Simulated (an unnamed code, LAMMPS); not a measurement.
**How settings change the result for liquid mixture of toluene and H2O at 300 K (108 atoms)**

Aim: see how far forces, energy, pressure and gap of liquid mixture of toluene and H2O at 300 K (108 atoms) move when the settings change, and what each change costs. A setting counts as converged where the r.m.s. difference of forces stays under 1 % of the r.m.s. force.

Calculated with the unnamed code; Kohn-Sham DFT, PBE+D4, PAW (set soft_2), plane waves.

**1. Set-up**

The cell holds 108 atoms: 42 C, 60 H and 6 O. Its edges and angles: a = 10.728 Å, b = 10.728 Å, c = 10.728 Å, α = 90.0°, β = 90.0°, γ = 90.0°. 6 toluene, 6 H2O placed at random, at 0.889 g/cm³; overlaps pushed apart, then 10 ps at 450 K with MMFF94 bonds, angles, torsions, charges and radii (Halgren, J. Comput. Chem. 17, 490 (1996)) in harmonic and 12-6 forms; SPC/E water (Berendsen, Grigera and Straatsma, J. Phys. Chem. 91, 6269 (1987)). Snapshot after 20 ps at 300 K and fixed volume.

Before any run, some limits are plain. The network of contacts between molecules at the start is that of the classical potential that made the cell, and needn't be the one that DFT or experiment would give. The density was typed from a rule of thumb and may lie off the real one at this temperature. Only the Γ point is sampled, in a cell whose shortest periodic width is 11 Å.

**2. How the cell was made**

A classical potential supplies the starting structure, since it reaches far longer times than DFT.

This step: classical MD, MMFF94 bonds, angles, torsions, charges and radii (Halgren, J. Comput. Chem. 17, 490 (1996)) in harmonic and 12-6 forms; SPC/E water (Berendsen, Grigera and Straatsma, J. Phys. Chem. 91, 6269 (1987)) (LAMMPS 22 Jul 2025 - Update 4).

Contents of in.lmp:

```
# liquid mixture of toluene and H2O
units real
atom_style full
boundary p p p
bond_style harmonic
angle_style harmonic
dihedral_style opls
improper_style harmonic
special_bonds lj 0 0 0.5 coul 0 0 0.75
read_data data.lmp
neigh_modify delay 0 every 1 check yes one 4000
comm_modify cutoff 12.0
timestep 0.5
thermo_style custom step time temp pe press density
thermo_modify norm yes
# push overlapping molecules apart
pair_style soft 2.6
pair_coeff * * 0.0
variable a equal ramp(1,60)
fix ad all adapt 1 pair soft a * * v_a
velocity all create 450 478366 mom yes dist gaussian
fix lim all nve/limit 0.03
fix lan all langevin 450 450 50 478367 zero yes
thermo 1000
run 3000 post no
unfix ad
pair_style lj/cut/coul/long 9.0
pair_modify mix arithmetic tail yes
pair_coeff 1 1 0.0678 3.3680   # C
pair_coeff 2 2 0.0678 3.5860   # C
pair_coeff 3 3 0.0216 2.5400   # H
pair_coeff 4 4 0.1553 3.1660   # O
pair_coeff 5 5 0.0000 1.0000   # H
kspace_style pppm 1.0e-4
# [... 18 lines left out ...]
compute msd all msd com yes
thermo 5000
fix md all nvt temp 300 300 100
run 20000 post no
print "== T300: mean square displacement over the hold $(c_msd[4]:%.2f) A^2"
unfix md
uncompute msd
write_dump all custom T300.dump id type xs ys zs modify sort id
```

Started as:

```
$ lmp -in in.lmp -log none -nocite
```

Numbers of over 12 decimals in the logs are rounded to 6 here.

What it wrote:

```text
LAMMPS (22 Jul 2025 - Update 4)
Reading data file ...
  orthogonal box = (0 0 0) to (10.72759 10.72759 10.72759)
  108 atoms
  orthogonal box = (0 0 0) to (10.72759 10.72759 10.72759)
  102 bonds
  150 angles
  180 dihedrals
  36 impropers
   Step          Time           Temp          PotEng         Press         Density
         0   0              450            0.15686387    -13610.389      0.88900042
      1000   500            395.21094      1.1553849      14440.773      0.88900042
      2000   1000           446.24289      1.1789994      23905.656      0.88900042
      3000   1500           458.46717      1.2595022      18229.134      0.88900042
PPPM initialization ...
  G vector (1/distance) = 0.27282575
  grid = 5 5 5
  estimated relative force accuracy = 5.0120181e-05
   Step          Time           Temp          PotEng         Press         Density
      3000   1500           458.46717      1.6330035      27886.733      0.88900042
      3100   1550           458.46717     -0.28179126     4095.5621      0.88900042
      3200   1600           458.46717     -0.37789006     3356.4156      0.88900042
      3300   1650           458.46717     -0.48061673     2157.8626      0.88900042
[... 2 lines left out ...]
  Energy initial, next-to-last, final =
      1.63300345836316 -0.477937919379888 -0.480616727145793
  Force two-norm initial, final = 509.78536 31.245559
  Iterations, force evaluations = 300 601
   Step          Time           Temp          PotEng         Press         Density
         0   0              450           -0.48061673     2057.8665      0.88900042
      1000   500            429.60937      0.81381517    -530.72605      0.88900042
      2000   1000           402.74296      0.75247796    -5381.4069      0.88900042
   Step          Time           Temp          PotEng         Press         Density
      2000   1000           426.66829      0.66978709     4702.6631      0.88900042
[... 5 lines left out ...]
   Step          Time           Temp          PotEng         Press         Density
[... 4 lines left out ...]
   Step          Time           Temp          PotEng         Press         Density
[... 2 lines left out ...]
     25000   24000          317.74753      0.32931473     792.36625      0.88900042
     30000   29000          338.89246      0.22936194     4830.8489      0.88900042
     35000   34000          309.72993      0.30041625     5820.8895      0.88900042
     37000   36000          267.58855      0.29506924    -4837.1808      0.88900042
== T300: mean square displacement over the hold 9.83 A^2
```

The input also reads data.lmp (atoms, bonds and types; not printed here).

**3. Plane-wave single point**

The first run fixes the reference, at a cutoff of 420 eV.

Contents of input.yaml:

```yaml
crystal:
  lattice:
    - [10.72759, 0.0, 0.0]
    - [0.0, 10.72759, 0.0]
    - [0.0, 0.0, 10.72759]
  atoms:
    - { symbol: C, position: [0.13822, 0.79798, 0.16874] }
    - { symbol: C, position: [0.07971, 0.84781, 0.05301] }
    - { symbol: C, position: [0.01188, 0.76969, 0.98646] }
    - { symbol: C, position: [0.97344, 0.8101, 0.87358] }
    - { symbol: C, position: [0.97548, 0.93316, 0.8368] }
    - { symbol: C, position: [0.031, 0.0229, 0.91602] }
    - { symbol: C, position: [0.08655, 0.97919, 0.026] }
    - { symbol: H, position: [0.18153, 0.7137, 0.14452] }
    - { symbol: H, position: [0.07551, 0.77952, 0.24463] }
    - { symbol: H, position: [0.20339, 0.86874, 0.20343] }
    - { symbol: H, position: [0.98955, 0.6748, 0.01875] }
    - { symbol: H, position: [0.921, 0.74633, 0.82331] }
    - { symbol: H, position: [0.94088, 0.94814, 0.74232] }
    - { symbol: H, position: [0.03121, 0.12429, 0.89482] }
    - { symbol: H, position: [0.1463, 0.03679, 0.08015] }
    - { symbol: C, position: [0.66728, 0.5794, 0.93145] }
    - { symbol: C, position: [0.56784, 0.65379, 0.87814] }
    - { symbol: C, position: [0.59342, 0.73587, 0.77888] }
    - { symbol: C, position: [0.50424, 0.80339, 0.72265] }
    - { symbol: C, position: [0.38394, 0.7874, 0.76071] }
    - { symbol: C, position: [0.34703, 0.70149, 0.85362] }
    - { symbol: C, position: [0.44293, 0.63344, 0.91682] }
    - { symbol: H, position: [0.70155, 0.63644, 0.01254] }
    - { symbol: H, position: [0.73887, 0.55603, 0.87114] }
    - { symbol: H, position: [0.62682, 0.49319, 0.962] }
    - { symbol: H, position: [0.69194, 0.75315, 0.75512] }
    - { symbol: H, position: [0.51982, 0.86634, 0.63623] }
    - { symbol: H, position: [0.30898, 0.83889, 0.7214] }
    - { symbol: H, position: [0.24826, 0.6817, 0.87108] }
    - { symbol: H, position: [0.42209, 0.57371, 0.99439] }
    - { symbol: C, position: [0.7803, 0.05144, 0.44693] }
    - { symbol: C, position: [0.7027, 0.99303, 0.34166] }
    - { symbol: C, position: [0.58096, 0.02607, 0.33457] }
    - { symbol: C, position: [0.5048, 0.96991, 0.25018] }
    - { symbol: C, position: [0.54986, 0.89726, 0.1481] }
    - { symbol: C, position: [0.6749, 0.86801, 0.15213] }
    - { symbol: C, position: [0.75306, 0.9174, 0.24541] }
    - { symbol: H, position: [0.87245, 0.00264, 0.45852] }
    - { symbol: H, position: [0.72787, 0.05488, 0.53688] }
    - { symbol: H, position: [0.80738, 0.14971, 0.42598] }
    - { symbol: H, position: [0.53716, 0.09028, 0.40071] }
    - { symbol: H, position: [0.41255, 0.00837, 0.23883] }
    - { symbol: H, position: [0.4956, 0.86134, 0.07182] }
    - { symbol: H, position: [0.72065, 0.814, 0.07574] }
    - { symbol: H, position: [0.85177, 0.90084, 0.243] }
    - { symbol: C, position: [0.83054, 0.71681, 0.53325] }
    - { symbol: C, position: [0.8965, 0.59487, 0.56862] }
    - { symbol: C, position: [0.83327, 0.47743, 0.56737] }
    - { symbol: C, position: [0.89959, 0.37055, 0.58218] }
    - { symbol: C, position: [0.03054, 0.37827, 0.60061] }
    - { symbol: C, position: [0.09323, 0.49115, 0.60196] }
    - { symbol: C, position: [0.02271, 0.59838, 0.58872] }
    - { symbol: H, position: [0.72409, 0.69518, 0.54331] }
    - { symbol: H, position: [0.85849, 0.73836, 0.43951] }
    - { symbol: H, position: [0.84756, 0.78501, 0.59873] }
    - { symbol: H, position: [0.73299, 0.47446, 0.54461] }
    - { symbol: H, position: [0.84812, 0.28294, 0.57635] }
    - { symbol: H, position: [0.08992, 0.29033, 0.61248] }
    - { symbol: H, position: [0.19388, 0.48774, 0.62172] }
    - { symbol: H, position: [0.07696, 0.68674, 0.58667] }
    - { symbol: C, position: [0.59674, 0.14403, 0.88914] }
    - { symbol: C, position: [0.50245, 0.1518, 0.78554] }
    - { symbol: C, position: [0.39857, 0.07537, 0.78763] }
    - { symbol: C, position: [0.30033, 0.10021, 0.70581] }
    - { symbol: C, position: [0.31441, 0.18144, 0.60721] }
    - { symbol: C, position: [0.42087, 0.25192, 0.60056] }
    - { symbol: C, position: [0.50828, 0.24328, 0.69362] }
    - { symbol: H, position: [0.66255, 0.06955, 0.88176] }
    - { symbol: H, position: [0.54897, 0.13423, 0.97686] }
    - { symbol: H, position: [0.63912, 0.23925, 0.89524] }
    - { symbol: H, position: [0.3847, 0.01374, 0.86888] }
    - { symbol: H, position: [0.21535, 0.047, 0.71463] }
    - { symbol: H, position: [0.24218, 0.18618, 0.53798] }
    - { symbol: H, position: [0.43476, 0.31849, 0.53041] }
    - { symbol: H, position: [0.59692, 0.30008, 0.69467] }
    - { symbol: C, position: [0.59504, 0.52459, 0.25007] }
    - { symbol: C, position: [0.70272, 0.44423, 0.2084] }
    - { symbol: C, position: [0.82159, 0.49669, 0.20181] }
    [... 24 atom lines left out ...]
    - { symbol: O, position: [0.38128, 0.67838, 0.44676] }
    - { symbol: H, position: [0.40961, 0.66787, 0.53494] }
    - { symbol: H, position: [0.32552, 0.75284, 0.4407] }
    - { symbol: O, position: [0.27905, 0.40866, 0.3811] }
    - { symbol: H, position: [0.20439, 0.4066, 0.43687] }
    - { symbol: H, position: [0.31369, 0.49517, 0.37871] }
kpoints:
  mp_grid: { grid: [1, 1, 1] }
hamiltonian:
  xc: pbe
  dispersion: d4
scf:
  occupations: { method: gaussian, width: 0.025 }
output:
  forces: true
  stress: true
  populations: true
  dos:
    method: { smearing: { sigma: 0.08 } }
    de: 0.1
    projected: { site_lists: { C: [C], H: [H], O: [O] } }
  eigenvalues: true
  write_density: true
  write_potential: true
  volumetric_format: npy
```

Started as:

```
$ dft run input.yaml --threads 4 --pin off --max-ram 8192MiB --backend cpu --events-out ev --progress --plain --runs-dir out
```

What it wrote:

```text
Engine: dft, aarch64-unknown-linux-gnu
Pseudopotentials: kind: paw
Pseudopotential: C, paw, valence charge 4, recommended cutoff 420 eV (normal), C.paw
Pseudopotential: H, paw, valence charge 1, recommended cutoff 420 eV (normal), H.paw
Pseudopotential: O, paw, valence charge 6, recommended cutoff 420 eV (normal), O.paw
[... 5 lines on functional and potentials left out ...]
Crystal: 108 atoms, lattice volume = 1234.544 Å³
Basis set: ecut = 420 eV, 24111 PW (Γ), exchange–correlation on 144×144×144 points (8 copies of the dense FFT grid, shifted against one another)
Bands: 240, of which v1, the nominal top of the filled ones, is band 132 counted from 1 (131 counted from 0)
Symmetry: 1 space group operations
Space group: P1 (ITA 1), of the structure as read, at distance tolerance 1.1e-4 Å
k-points: 1
[... 7 lines on functional and potentials left out ...]
Initial density: superposition of atomic densities (neutral atoms: chi_scale 0, normalization atom), corrected by the library's trained network
Initial wavefunctions: pseudopotential atomic-orbital guess
Functional: x = pbe(κ = 0.804, μ = 0.219515), c = pbe(β = 0.066725)
SCF iter   1: F=—  HF=-14905.826820 eV  |F-HF|=—  |Δ(HF+E_count)|=         —  Δρ=3.11e-3  dr2=1.93e-1  ethr=1.77e-3  ⟨swp⟩=6.0  Hψ=1122  notcnv=0  defer=42
preconditioner: auto → Resta (q_TF=auto, 2.110 Å⁻¹)  ε∞=2.3  [insulator: Δε(μ)=4.263 eV  Ē_g=15.164 eV  σ=0.025 eV  W_gap=1.00  n_scr=178 (ndim 8)  ℏωp=17.2 eV  f_vac=0.248  D(μ)=0.00/eV (n_scr^D=0)  ε∞_Penn≈2.3]
SCF iter   2: F=—  HF=-14905.795035 eV  |F-HF|=—  |Δ(HF+E_count)|=   3.18e-2  Δρ=1.66e-3  dr2=4.17e-2  ethr=7.33e-5  ⟨swp⟩=2.0  Hψ=307  notcnv=0  defer=97
SCF iter   3: F=—  HF=-14905.795437 eV  |F-HF|=—  |Δ(HF+E_count)|=   4.02e-4  Δρ=6.94e-4  dr2=9.48e-3  ethr=1.58e-5  ⟨swp⟩=2.0  Hψ=286  notcnv=0  defer=97
SCF iter   4: F=—  HF=-14905.794435 eV  |F-HF|=—  |Δ(HF+E_count)|=   1.00e-3  Δρ=2.13e-4  dr2=9.76e-4  ethr=3.59e-6  ⟨swp⟩=2.0  Hψ=285  notcnv=0  defer=97
SCF iter   5: F=—  HF=-14905.794363 eV  |F-HF|=—  |Δ(HF+E_count)|=   7.21e-5  Δρ=8.49e-5  dr2=1.14e-4  ethr=3.70e-7  ⟨swp⟩=2.0  Hψ=395  notcnv=0  defer=97
SCF iter   6: F=—  HF=-14905.794376 eV  |F-HF|=—  |Δ(HF+E_count)|=   1.30e-5  Δρ=4.25e-5  dr2=2.49e-5  ethr=4.32e-8  ⟨swp⟩=2.0  Hψ=270  notcnv=0  defer=97
SCF iter   7: F=—  HF=-14905.795497 eV  |F-HF|=—  |Δ(HF+E_count)|=   1.12e-3  Δρ=1.08e-5  dr2=1.38e-6  ethr=9.42e-9  ⟨swp⟩=2.0  Hψ=270  notcnv=0  defer=97
SCF iter   8: F=—  HF=-14905.795498 eV  |F-HF|=—  |Δ(HF+E_count)|=   5.46e-7  Δρ=5.44e-6  dr2=3.73e-7  ethr=5.23e-10  ⟨swp⟩=2.0  Hψ=270  notcnv=0  defer=97
SCF iter   9: F=-14905.795498 eV  HF=-14905.795498 eV  |F-HF|=3.02e-9  |Δ(HF+E_count)|=   1.04e-8  Δρ=1.38e-6  dr2=2.38e-8  ethr=3.79e-11  ⟨swp⟩=19.0  Hψ=2145  notcnv=0
SCF 1 converged in 9 iterations: F = -14905.795498 eV  dr2 = 2.38e-8
  greatest PAW one-centre occupation: 0.863 electrons in one spin orbital (limit 2), on the O atom at site 102 (counted from 0), in its partial waves of l = 0
WARN: The input density's exchange-correlation potential varies sharply where the density is thin. Do not read a vacuum level from v_tot or v_xc, or from such a field of the output density. On a cell that repeats whose density bears no net charge and no dipole along the vacuum's axis use v_es (v_loc + v_h of the components); [...]
SCF converged after 9 iterations
Free energy (F): -14905.795498 eV
Harris-Foulkes:  -14905.795498 eV  (|F-HF|=3.02e-9)
Internal energy: -14905.795498 eV  (E = F + TS)
E sigma→0 (E₀):  -14905.795498 eV
Fermi energy:    0.719159 eV
--- Per-component energies (eV) ---
  E_band       = -2078.545533
  E_kinetic    = 5691.633299
  E_local      = -17627.915993  (includes V_loc(G=0)·N_el)
  E_nonlocal   = 1545.722228
  E_hartree    = 6300.953960
  E_xc         = -2989.724648
  E_vxc        = -3742.395538  (∫ρ·V_xc dr)
  E_paw        = -5159.474967  (= ΣΔE_a)
  E_vpaw       = -547.432379  (= ΣTr[D̂ρ^β])
  E_aug_tail   = -0.065299  (compensation charges beyond the density's cutoff)
  E_ewald      = -2661.749865
  E_disp       = -5.174213  (pairwise vdW)
  E_smearing   = -0.000000  (= −TS)
  E_closure    = 0.000000  (closes the sum)
  Σ components = -14905.795498   (vs F -14905.795498, Δ=0.00e0)
--- Forces (eV/Å), atoms counted from 1 ---
  atom   1  C      0.35447318     1.97646833     0.08381183
  atom   2  C      1.34933902     3.14912666     3.23188997
  atom   3  C     -0.92186767    -2.15853111    -0.75426911
  atom   4  C     -1.24375392     0.67665496    -0.53076973
  atom   5  C      0.58736193     0.54104305    -0.21297999
  atom   6  C     -0.06889114     0.00080662    -0.05923969
  atom   7  C     -0.36509627    -1.85658741    -1.44893785
  atom   8  H      1.12735074    -1.44388632    -0.06974191
  atom   9  H     -0.78250531    -0.10889328     0.48409982
  atom  10  H      0.31101039    -0.41554604     0.18633818
  atom  11  H      0.32513066     0.20535966    -0.17744665
  atom  12  H     -0.94149961    -1.29200127    -1.63114662
  atom  13  H     -0.09719201     0.68940310     0.14253387
  atom  14  H      0.02511735    -0.66578849    -0.04308519
[...]
atom 107  H      0.98353309     0.45982301    -0.79889579
  atom 108  H     -0.63816189    -0.67335991     0.43757654
  max |Σ_I F_I| component: 2.95e-5 eV/Å
--- Stress (GPa, compression-positive) ---
        1.267069      -0.263498       1.122162
       -0.263496       0.416370       0.146863
        1.122161       0.146861       0.961124
  P = ⅓ Tr σ = 0.8815 GPa (8.815 kbar)
--- Band table (eV) ---
  k-point 0: bands = ["-20.8250", "-20.4801", "-20.2885", "-20.0901", [... 224 levels ...], "10.0635", "10.1088", "10.1668", "10.2494", "10.2772", "10.3764", "10.3974", "10.4660", "10.5184", "10.5538", "10.6009", "10.6634"]
--- Löwdin populations: 108 sites ---
  site symbol       q [e]
     0      C      4.4789
     1      C      3.9227
     2      C      4.1303
[...]
107      H      0.5949
  spilling = 0.012909 (of n_electrons = 264.000000)
```

The job ended after 11 s (4 threads of Arm Neoverse V2, shared host; peak memory 1.2 GiB; 42 s of CPU time).

The program notes that the exchange-correlation potential is rough where the density is thin.

The run gave:

| Quantity | Value |
| --- | --- |
| free energy | -14905.7955 eV |
| free energy per atom | -138.0166 eV/atom |
| SCF cycles | 9 |
| pressure | 0.8815 GPa |
| r.m.s. force component | 0.962 eV/Å |
| longest force | 4.71 eV/Å |
| Fermi energy | 0.7192 eV |
| gap (highest filled to lowest empty level) | 4.13 eV |
| spilling of the projection | 0.01291 |

The r.m.s. force component of 0.96 eV/Å and the pressure of 0.88 GPa set the scale for the differences below.

[end of part 1 of 3]

[Logs are printed without paths, hosts, clocks, repeated set-up lines and the standing remarks that a program may print on its own settings, such as how far it seeks lower states.]

[Hosts, paths, dates, database ids (printed as entryN), source tags and the programs' standing remarks are cut or masked in the printed files.]

[The MMFF94 radii named for the starting cell were scaled by 0.96; in molecules described by MMFF94, hydrogen bound to N, O or S took a small fixed 12-6 site in their place.]
